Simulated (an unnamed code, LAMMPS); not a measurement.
## Ionic liquid triethylsulfonium Cl- with Li salt at 300 K (71 atoms): cost and accuracy of settings

Aim: see how far forces, energy, pressure and gap of ionic liquid triethylsulfonium Cl- with Li salt at 300 K (71 atoms) move when the settings change, and what each change costs. A setting counts as converged where the r.m.s. difference of forces stays under 1 % of the r.m.s. force.

Main program and level: unnamed code; Kohn-Sham DFT, PBE+D4, PAW (set soft_2), plane waves.

## 1. The structure

The cell holds 71 atoms: 18 C, 3 S, 45 H, 4 Cl and 1 Li. Its edges and angles: a = 9.127 Å, b = 9.127 Å, c = 9.127 Å, α = 90.0°, β = 90.0°, γ = 90.0°. 3 triethylsulfonium, 4 Cl-, 1 Li+ placed at random, at 1.11 g/cm³; overlaps pushed apart, then 10 ps at 700 K with Joung-Cheatham ions (J. Phys. Chem. B 112, 9020 (2008)); MMFF94 bonds, angles, torsions, charges and radii (Halgren, J. Comput. Chem. 17, 490 (1996)) in harmonic and 12-6 forms; charges of ions scaled by 0.8. Snapshot after 30 ps at 300 K and fixed volume.

Limits known from the start: The network of contacts between molecules at the start is that of the classical potential that made the cell, and needn't be the one that DFT or experiment would give. The density was typed from a rule of thumb and may lie off the real one at this temperature. The Brillouin zone is sampled at Γ only, in a cell whose shortest periodic width is 9 Å.

## 2. How the cell was made

A classical potential supplies the starting structure, since it reaches far longer times than DFT.

This step: classical MD, Joung-Cheatham ions (J. Phys. Chem. B 112, 9020 (2008)); MMFF94 bonds, angles, torsions, charges and radii (Halgren, J. Comput. Chem. 17, 490 (1996)) in harmonic and 12-6 forms; charges of ions scaled by 0.8 (LAMMPS 22 Jul 2025 - Update 4).

in.lmp

```
# ionic liquid triethylsulfonium Cl- with Li salt
units real
atom_style full
boundary p p p
bond_style harmonic
angle_style harmonic
dihedral_style opls
improper_style harmonic
special_bonds lj 0 0 0.5 coul 0 0 0.75
read_data data.lmp
neigh_modify delay 0 every 1 check yes one 4000
comm_modify cutoff 12.0
timestep 0.5
thermo_style custom step time temp pe press density
thermo_modify norm yes
# push overlapping molecules apart
pair_style soft 2.6
pair_coeff * * 0.0
variable a equal ramp(1,60)
fix ad all adapt 1 pair soft a * * v_a
velocity all create 700 737534 mom yes dist gaussian
fix lim all nve/limit 0.03
fix lan all langevin 700 700 50 737535 zero yes
thermo 1000
run 3000 post no
unfix ad
pair_style lj/cut/coul/long 8.2
pair_modify mix arithmetic tail yes
pair_coeff 1 1 0.0678 3.3680   # C
pair_coeff 2 2 0.2681 3.6400   # S
pair_coeff 3 3 0.0216 2.5400   # H
pair_coeff 4 4 0.0128 4.8305   # Cl
pair_coeff 5 5 0.3367 1.4094   # Li
kspace_style pppm 1.0e-4
# [... 17 lines left out ...]
compute msd all msd com yes
thermo 7500
fix md all nvt temp 300 300 100
run 30000 post no
print "== T300: mean square displacement over the hold $(c_msd[4]:%.2f) A^2"
unfix md
uncompute msd
write_dump all custom T300.dump id type xs ys zs modify sort id
```

Started as:

```bash
> lmp -in in.lmp -log none -nocite
```

Numbers of over 12 decimals in the logs are rounded to 6 here.

Log:

```text
LAMMPS (22 Jul 2025 - Update 4)
Reading data file ...
  orthogonal box = (0 0 0) to (9.12749 9.12749 9.12749)
  71 atoms
  orthogonal box = (0 0 0) to (9.12749 9.12749 9.12749)
  63 bonds
  117 angles
  135 dihedrals
WARNING: Bond/angle/dihedral extent > half of periodic box length
   Step          Time           Temp          PotEng         Press         Density
         0   0              700            0.36418953     9278.2973      1.1060011
      1000   500            535.45633      2.1202026      25480.587      1.1060011
      2000   1000           562.05487      2.4304019      33411.649      1.1060011
      3000   1500           590.18049      2.302472       32172.405      1.1060011
WARNING: Bond/angle/dihedral extent > half of periodic box length
PPPM initialization ...
WARNING: System is not charge neutral, net charge = -0.0002
[... 33 lines left out ...]
WARNING: Bond/angle/dihedral extent > half of periodic box length
   Step          Time           Temp          PotEng         Press         Density
[... 4 lines left out ...]
WARNING: Bond/angle/dihedral extent > half of periodic box length
WARNING: Bond/angle/dihedral extent > half of periodic box length
   Step          Time           Temp          PotEng         Press         Density
[... 2 lines left out ...]
     30000   29000          243.86002     -3.0356874      18334.595      1.1060011
     37500   36500          334.93292     -3.2676073      1656.1084      1.1060011
     45000   44000          225.58971     -3.1538459      7472.2614      1.1060011
     47000   46000          298.62469     -3.1553199      16026.734      1.1060011
WARNING: Bond/angle/dihedral extent > half of periodic box length
== T300: mean square displacement over the hold 1.91 A^2
```

The input also reads data.lmp (atoms, bonds and types; not printed here).

## 3. Plane-wave single point

This run is the reference for what follows, at a cutoff of 420 eV.

input.yaml

```yaml
crystal:
  lattice:
    - [9.12749, 0.0, 0.0]
    - [0.0, 9.12749, 0.0]
    - [0.0, 0.0, 9.12749]
  atoms:
    - { symbol: C, position: [0.0579, 0.86146, 0.44135] }
    - { symbol: C, position: [0.0968, 0.01194, 0.38346] }
    - { symbol: S, position: [0.20185, 0.11418, 0.52431] }
    - { symbol: C, position: [0.21046, 0.27762, 0.41495] }
    - { symbol: C, position: [0.29503, 0.397, 0.49973] }
    - { symbol: C, position: [0.38106, 0.04472, 0.47415] }
    - { symbol: C, position: [0.43367, 0.90547, 0.55395] }
    - { symbol: H, position: [0.9745, 0.81975, 0.36954] }
    - { symbol: H, position: [0.14755, 0.78081, 0.43137] }
    - { symbol: H, position: [0.00485, 0.85469, 0.54695] }
    - { symbol: H, position: [0.15751, 0.01245, 0.279] }
    - { symbol: H, position: [0.99241, 0.07056, 0.36459] }
    - { symbol: H, position: [0.09901, 0.32367, 0.39677] }
    - { symbol: H, position: [0.26326, 0.25104, 0.31152] }
    - { symbol: H, position: [0.22656, 0.42613, 0.60759] }
    - { symbol: H, position: [0.30799, 0.49047, 0.43812] }
    - { symbol: H, position: [0.40534, 0.36513, 0.53052] }
    - { symbol: H, position: [0.46213, 0.13443, 0.5021] }
    - { symbol: H, position: [0.3875, 0.0362, 0.36347] }
    - { symbol: H, position: [0.42567, 0.92684, 0.67187] }
    - { symbol: H, position: [0.35739, 0.81866, 0.5367] }
    - { symbol: H, position: [0.54676, 0.87273, 0.51492] }
    - { symbol: C, position: [0.73982, 0.9405, 0.19575] }
    - { symbol: C, position: [0.77559, 0.88523, 0.0467] }
    - { symbol: S, position: [0.96671, 0.82118, 0.03704] }
    - { symbol: C, position: [0.92258, 0.62524, 0.08731] }
    - { symbol: C, position: [0.05257, 0.54679, 0.15977] }
    - { symbol: C, position: [0.98417, 0.80579, 0.84454] }
    - { symbol: C, position: [0.117, 0.7149, 0.82172] }
    - { symbol: H, position: [0.62473, 0.96853, 0.2039] }
    - { symbol: H, position: [0.7592, 0.85512, 0.28128] }
    - { symbol: H, position: [0.80835, 0.04105, 0.2178] }
    - { symbol: H, position: [0.70159, 0.79576, 0.02349] }
    - { symbol: H, position: [0.7711, 0.97471, 0.96705] }
    - { symbol: H, position: [0.88989, 0.56486, 0.99738] }
    - { symbol: H, position: [0.83614, 0.63377, 0.17132] }
    - { symbol: H, position: [0.02667, 0.44067, 0.21391] }
    - { symbol: H, position: [0.09383, 0.62792, 0.2376] }
    - { symbol: H, position: [0.13574, 0.51794, 0.07609] }
    - { symbol: H, position: [0.8798, 0.75933, 0.79358] }
    - { symbol: H, position: [0.00709, 0.92063, 0.79846] }
    - { symbol: H, position: [0.10537, 0.59899, 0.85027] }
    - { symbol: H, position: [0.20854, 0.75762, 0.87368] }
    - { symbol: H, position: [0.13256, 0.73177, 0.70719] }
    - { symbol: C, position: [0.31443, 0.09294, 0.95616] }
    - { symbol: C, position: [0.41104, 0.20232, 0.88031] }
    - { symbol: S, position: [0.44172, 0.3587, 0.00528] }
    - { symbol: C, position: [0.56709, 0.25853, 0.12691] }
    - { symbol: C, position: [0.63457, 0.3606, 0.23844] }
    - { symbol: C, position: [0.585, 0.44062, 0.88684] }
    - { symbol: C, position: [0.50852, 0.54165, 0.78333] }
    - { symbol: H, position: [0.28147, 0.02169, 0.86892] }
    - { symbol: H, position: [0.22258, 0.14502, 0.00418] }
    - { symbol: H, position: [0.37821, 0.0288, 0.0378] }
    - { symbol: H, position: [0.36241, 0.2515, 0.77967] }
    - { symbol: H, position: [0.51114, 0.16398, 0.8454] }
    - { symbol: H, position: [0.52184, 0.16671, 0.19055] }
    - { symbol: H, position: [0.64509, 0.21439, 0.05611] }
    - { symbol: H, position: [0.67731, 0.46656, 0.19755] }
    - { symbol: H, position: [0.55101, 0.38252, 0.31494] }
    - { symbol: H, position: [0.71756, 0.31566, 0.31441] }
    - { symbol: H, position: [0.66253, 0.49289, 0.94978] }
    - { symbol: H, position: [0.64898, 0.36314, 0.82733] }
    - { symbol: H, position: [0.5664, 0.5482, 0.68649] }
    - { symbol: H, position: [0.50917, 0.65289, 0.83036] }
    - { symbol: H, position: [0.40044, 0.50977, 0.76821] }
    - { symbol: Cl, position: [0.93342, 0.26798, 0.94692] }
    - { symbol: Cl, position: [0.87007, 0.51232, 0.52283] }
    - { symbol: Cl, position: [0.40435, 0.72571, 0.22192] }
    - { symbol: Cl, position: [0.77084, 0.11015, 0.61806] }
    - { symbol: Li, position: [0.89298, 0.32211, 0.69986] }
kpoints:
  mp_grid: { grid: [1, 1, 1] }
hamiltonian:
  xc: pbe
  dispersion: d4
scf:
  occupations: { method: fixed }
output:
  forces: true
  stress: true
  populations: true
  dos:
    method: { smearing: { sigma: 0.08 } }
    de: 0.1
    projected: { site_lists: { C: [C], Cl: [Cl], H: [H], Li: [Li], S: [S] } }
  eigenvalues: true
  write_density: true
  write_potential: true
  volumetric_format: npy
```

Started as:

```bash
> dft run input.yaml --threads 4 --pin off --max-ram 8192MiB --backend cpu --events-out ev --progress --plain --runs-dir out
```

Log:

```text
Engine: dft, aarch64-unknown-linux-gnu
Pseudopotentials: kind: paw
Pseudopotential: C, paw, valence charge 4, recommended cutoff 420 eV (normal), C.paw
Pseudopotential: S, paw, valence charge 6, recommended cutoff 420 eV (normal), S.paw
Pseudopotential: H, paw, valence charge 1, recommended cutoff 420 eV (normal), H.paw
Pseudopotential: Cl, paw, valence charge 7, recommended cutoff 420 eV (normal), Cl.paw
Pseudopotential: Li, paw, valence charge 3, recommended cutoff 420 eV (normal), Li.paw
[... 5 lines on functional and potentials left out ...]
Crystal: 71 atoms, lattice volume = 760.421 Å³
Basis set: ecut = 420 eV, 14795 PW (Γ), exchange–correlation on 128×128×128 points (8 copies of the dense FFT grid, shifted against one another)
Bands: 154, of which v1, the nominal top of the filled ones, is band 83 counted from 1 (82 counted from 0)
Symmetry: 1 space group operations
Space group: P1 (ITA 1), of the structure as read, at distance tolerance 9.1e-5 Å
k-points: 1
[... 11 lines on functional and potentials left out ...]
Initial density: superposition of atomic densities (neutral atoms: chi_scale 0, normalization atom), corrected by the library's trained network
Initial wavefunctions: pseudopotential atomic-orbital guess
Functional: x = pbe(κ = 0.804, μ = 0.219515), c = pbe(β = 0.066725)
SCF iter   1: F=—  HF=-12476.923017 eV  |F-HF|=—  |Δ(HF+E_count)|=         —  Δρ=3.85e-3  dr2=3.08e-1  ethr=1.77e-3  ⟨swp⟩=4.0  Hψ=566  notcnv=0  defer=67
preconditioner: auto → Resta (q_TF=auto, 2.117 Å⁻¹)  ε∞=2.4  [insulator: Δε(μ)=3.130 eV  Ē_g=14.599 eV  n_scr=122 (ndim 8)  ℏωp=17.2 eV  f_vac=0.121  ε∞_Penn≈2.4]
SCF iter   2: F=—  HF=-12476.835167 eV  |F-HF|=—  |Δ(HF+E_count)|=   8.78e-2  Δρ=1.99e-3  dr2=4.97e-2  ethr=1.86e-4  ⟨swp⟩=2.0  Hψ=199  notcnv=0  defer=69
SCF iter   3: F=—  HF=-12476.826462 eV  |F-HF|=—  |Δ(HF+E_count)|=   8.71e-3  Δρ=7.05e-4  dr2=5.90e-3  ethr=2.99e-5  ⟨swp⟩=2.0  Hψ=144  notcnv=0  defer=69
SCF iter   4: F=—  HF=-12476.826452 eV  |F-HF|=—  |Δ(HF+E_count)|=   9.97e-6  Δρ=2.52e-4  dr2=6.56e-4  ethr=3.56e-6  ⟨swp⟩=2.0  Hψ=173  notcnv=0  defer=69
SCF iter   5: F=—  HF=-12476.826503 eV  |F-HF|=—  |Δ(HF+E_count)|=   5.18e-5  Δρ=8.92e-5  dr2=8.02e-5  ethr=3.95e-7  ⟨swp⟩=2.0  Hψ=171  notcnv=0  defer=68
SCF iter   6: F=—  HF=-12476.827243 eV  |F-HF|=—  |Δ(HF+E_count)|=   7.39e-4  Δρ=2.27e-5  dr2=4.18e-6  ethr=4.83e-8  ⟨swp⟩=2.0  Hψ=221  notcnv=0  defer=65
SCF iter   7: F=—  HF=-12476.827248 eV  |F-HF|=—  |Δ(HF+E_count)|=   5.04e-6  Δρ=8.19e-6  dr2=6.77e-7  ethr=2.52e-9  ⟨swp⟩=2.0  Hψ=166  notcnv=0  defer=65
SCF iter   8: F=-12476.827248 eV  HF=-12476.827248 eV  |F-HF|=2.29e-8  |Δ(HF+E_count)|=   2.10e-7  Δρ=2.25e-6  dr2=4.79e-8  ethr=6.02e-11  ⟨swp⟩=19.0  Hψ=1531  notcnv=0
SCF 1 converged in 8 iterations: F = -12476.827248 eV  dr2 = 4.79e-8
  greatest PAW one-centre occupation: 1.000 electrons in one spin orbital (limit 2), on the Li atom at site 70 (counted from 0), in its partial waves of l = 0
SCF converged after 8 iterations
Free energy (F): -12476.827248 eV
Harris-Foulkes:  -12476.827248 eV  (|F-HF|=2.29e-8)
Internal energy: -12476.827248 eV  (E = F + TS)
E sigma→0 (E₀):  -12476.827248 eV
Fermi energy:    0.423147 eV
--- Per-component energies (eV) ---
  E_band       = -1177.428824
  E_kinetic    = 3262.616425
  E_local      = -8025.201138  (includes V_loc(G=0)·N_el)
  E_nonlocal   = 733.794423
  E_hartree    = 2693.340725
  E_xc         = -2005.975833
  E_vxc        = -2363.531658  (∫ρ·V_xc dr)
  E_paw        = -6274.728503  (= ΣΔE_a)
  E_vpaw       = -171.727282  (= ΣTr[D̂ρ^β])
  E_aug_tail   = -0.061576  (compensation charges beyond the density's cutoff)
  E_ewald      = -2856.686148
  E_disp       = -3.925622  (pairwise vdW)
  E_smearing   = -0.000000  (= −TS)
  E_closure    = -0.000000  (closes the sum)
  Σ components = -12476.827248   (vs F -12476.827248, Δ=0.00e0)
--- Forces (eV/Å), atoms counted from 1 ---
  atom   1  C      0.71214020    -0.69791391    -0.87730719
  atom   2  C     -0.99447355    -0.33507670     0.80488122
  atom   3  S     -0.38064022    -0.49544756    -1.91467672
  atom   4  C      0.20343011     1.99585459     0.90771919
  atom   5  C     -1.73491080    -1.75612710     2.92960065
  atom   6  C      2.05792457     0.68894206     3.71103636
  atom   7  C      0.05744520     0.79170715    -0.01278246
  atom   8  H     -0.58917566    -0.38486722    -0.50455963
  atom   9  H     -0.01171514     0.31370098     0.19194751
  atom  10  H     -0.04258741     0.43890385     0.49615202
  atom  11  H      0.25945099    -0.11876841     0.40713169
  atom  12  H      0.36203584     0.31344965     0.41890526
  atom  13  H      0.15689746    -0.60722717     0.12291684
  atom  14  H      0.00694511    -0.20443604    -0.27030040
[...]
atom  70  Cl     0.05667977     0.12630608    -0.01878916
  atom  71  Li    -0.31493914    -0.16928204    -0.24004485
  max |Σ_I F_I| component: 8.29e-5 eV/Å
--- Stress (GPa, compression-positive) ---
        1.577599       0.245874       0.337344
        0.245874       0.514948       1.807146
        0.337343       1.807145       1.922238
  P = ⅓ Tr σ = 1.3383 GPa (13.383 kbar)
--- Band table (eV) ---
  k-point 0: bands = ["-43.6604", "-17.5106", "-17.3803", "-17.2109", [... 138 levels ...], "10.2331", "10.2900", "10.4487", "10.4821", "10.5783", "10.6803", "10.7436", "10.8096", "10.8846", "10.9378", "11.0518", "11.1191"]
--- Löwdin populations: 71 sites ---
  site symbol       q [e]
     0      C      4.4536
     1      C      4.3195
     2      S      5.2101
[...]
70     Li      2.3000
  spilling = 0.012838 (of n_electrons = 166.000000)
```

Run time: 5.5 s. Hardware: 4 threads of Arm Neoverse V2, shared host; peak memory 0.73 GiB.

Read from the output:

```yaml
free_energy: -12476.8272 eV
free_energy_per_atom: -175.7300 eV/atom
scf_cycles: 8
pressure: 1.338 GPa
r_m_s_force_component: 0.9689 eV/Å
longest_force: 4.299 eV/Å
fermi_energy: 0.4231 eV
spacing_of_highest_filled_and_lowest_empty_level: 2.543 eV
spilling_of_the_projection: 0.01284
```

The r.m.s. force component of 0.97 eV/Å and the pressure of 1.3 GPa set the scale for the differences below.

## 4. Support functions low

With localised support functions most steps grow linearly with size, though the diagonalisation grows faster unless the density matrix is cut; this run measures error and cost at this size.

This step: Kohn-Sham DFT, PBE+D4, PAW (set soft_2), localised support functions (low) (unnamed code).

input.yaml, the sections that differ from step 3:

```yaml
scf:
  occupations: { method: fixed }
  eigensolver: { kind: { support_functions: { accuracy: low } } }
  max_iter: 150
output:
  forces: true
  stress: true
  populations: true
  dos:
    method: { smearing: { sigma: 0.15 } }
    de: 0.1
    projected: { site_lists: { C: [C], Cl: [Cl], H: [H], Li: [Li], S: [S] } }
  eigenvalues: true
# crystal, kpoints, hamiltonian: as in step 3
```

Log:

```text
Warning: scf.eigensolver.kind.support_functions: disabling space-group detection — the functions' gradient is summed over unrotated k-points, so no spatial operation reduces the k-mesh or symmetrises the density; time reversal is kept, so that k and −k are solved as one point where they differ and the mesh holds both, and exact exchange and, on two spinor components, a DFT+U term hold to it where the run has them: [...]
settings of this run that can trade accuracy for cost: scf.eigensolver.kind.support_functions; scf.eigensolver.kind.support_functions.accuracy: low [...]
[...]
Crystal: 71 atoms, lattice volume = 760.421 Å³
Basis set: ecut = 420 eV, 14795 PW (Γ), exchange–correlation on 128×128×128 points (8 copies of the dense FFT grid, shifted against one another)
Bands: 100, of which v1, the nominal top of the filled ones, is band 83 counted from 1 (82 counted from 0)
Symmetry: 1 space group operations
k-points: 1
[...]
SCF iter   1: F=—  HF=-12500.807350 eV  |F-HF|=—  |Δ(HF+E_count)|=         —  Δρ=1.09e-1  dr2=1.14e2  ethr=1.00e-1
[...]
SCF iter  10: F=—  HF=-12477.035990 eV  |F-HF|=—  |Δ(HF+E_count)|=   1.00e-3  Δρ=1.67e-5  dr2=3.39e-6  ethr=7.14e-8  κ⁻¹=8.5e-7(r=7)
SCF iter  11: F=-12477.036721 eV  HF=-12477.036722 eV  |F-HF|=2.07e-7  |Δ(HF+E_count)|=   7.31e-4  Δρ=1.21e-5  dr2=1.47e-6  ethr=2.04e-9
SCF 1 converged in 11 iterations: F = -12477.042825 eV  dr2 = 1.47e-6
[...]
output.dos: on the support functions the solved levels are converged up to 4.991 eV from the Fermi level, so that the curves end at 4.167 eV, below the run's highest bands: a larger scf.n_extra_bands or scf.max_iter (beside forces or a stress its default or more) can extend them
SCF converged after 11 iterations
Stability not checked: this state was not tested for a lower state beside it, because the mixer in use, unlike msr1, does not test its closes by its own steps (another_mixer; see scf.mixing.algorithm and scf.lower_state_search)
Free energy (F): -12477.042825 eV
[...]
Internal energy: -12477.042825 eV  (E = F + TS)
E sigma→0 (E₀):  -12477.042825 eV
Fermi energy:    0.422608 eV
[...]
Σ components = -12477.042825   (vs F -12477.042825, Δ=0.00e0)
--- Forces (eV/Å), atoms counted from 1 ---
  atom   1  C      0.70722223    -0.71038179    -0.87486153
  atom   2  C     -0.99761398    -0.32784799     0.79470269
  atom   3  S     -0.37956092    -0.49526965    -1.91645272
  atom   4  C      0.19770821     1.99485521     0.89687448
[...]
atom  71  Li    -0.31492334    -0.16943409    -0.23985681
  max |Σ_I F_I| component: 2.08e-3 eV/Å
--- Stress (GPa, compression-positive) ---
        1.542927       0.244932       0.341819
        0.244934       0.487900       1.806143
        0.341805       1.806149       1.888404
  P = ⅓ Tr σ = 1.3064 GPa (13.064 kbar)
--- Band table (eV) ---
[...]
--- Löwdin populations: 71 sites ---
  site symbol       q [e]
     0      C      4.4534
     1      C      4.3194
     2      S      5.2102
[...]
70     Li      2.2999
  spilling = 0.012840 (of n_electrons = 166.000000)
[...]
```

It took 41 s on 4 threads; peak memory 1.2 GiB; 2.6 min of CPU time.

The program notes that the band table was not solved further than the SCF left it and it switched symmetry off.

Keys that differ from the reference: support_functions.accuracy = "low" and scf.max_iter = 150.

Forces differ from the reference by 6.2 meV/Å r.m.s., 0.64 % of their size, within a tolerance of 1 %; the energy by -3.0 meV/atom and the pressure by -0.032 GPa. It took 41 s and 11 cycles; the reference's time can't be set against it, since the two runs asked for unlike analyses.

(Part 1 of 3 ends here.)

[Logs are printed without paths, hosts, clocks, repeated set-up lines and the standing remarks that a program may print on its own settings, such as how far it seeks lower states.]

[Hosts, paths, dates, database ids (printed as entryN), source tags and the programs' standing remarks are cut or masked in the printed files.]

[The MMFF94 radii named for the starting cell were scaled by 0.96; in molecules described by MMFF94, hydrogen bound to N, O or S took a small fixed 12-6 site in their place.]
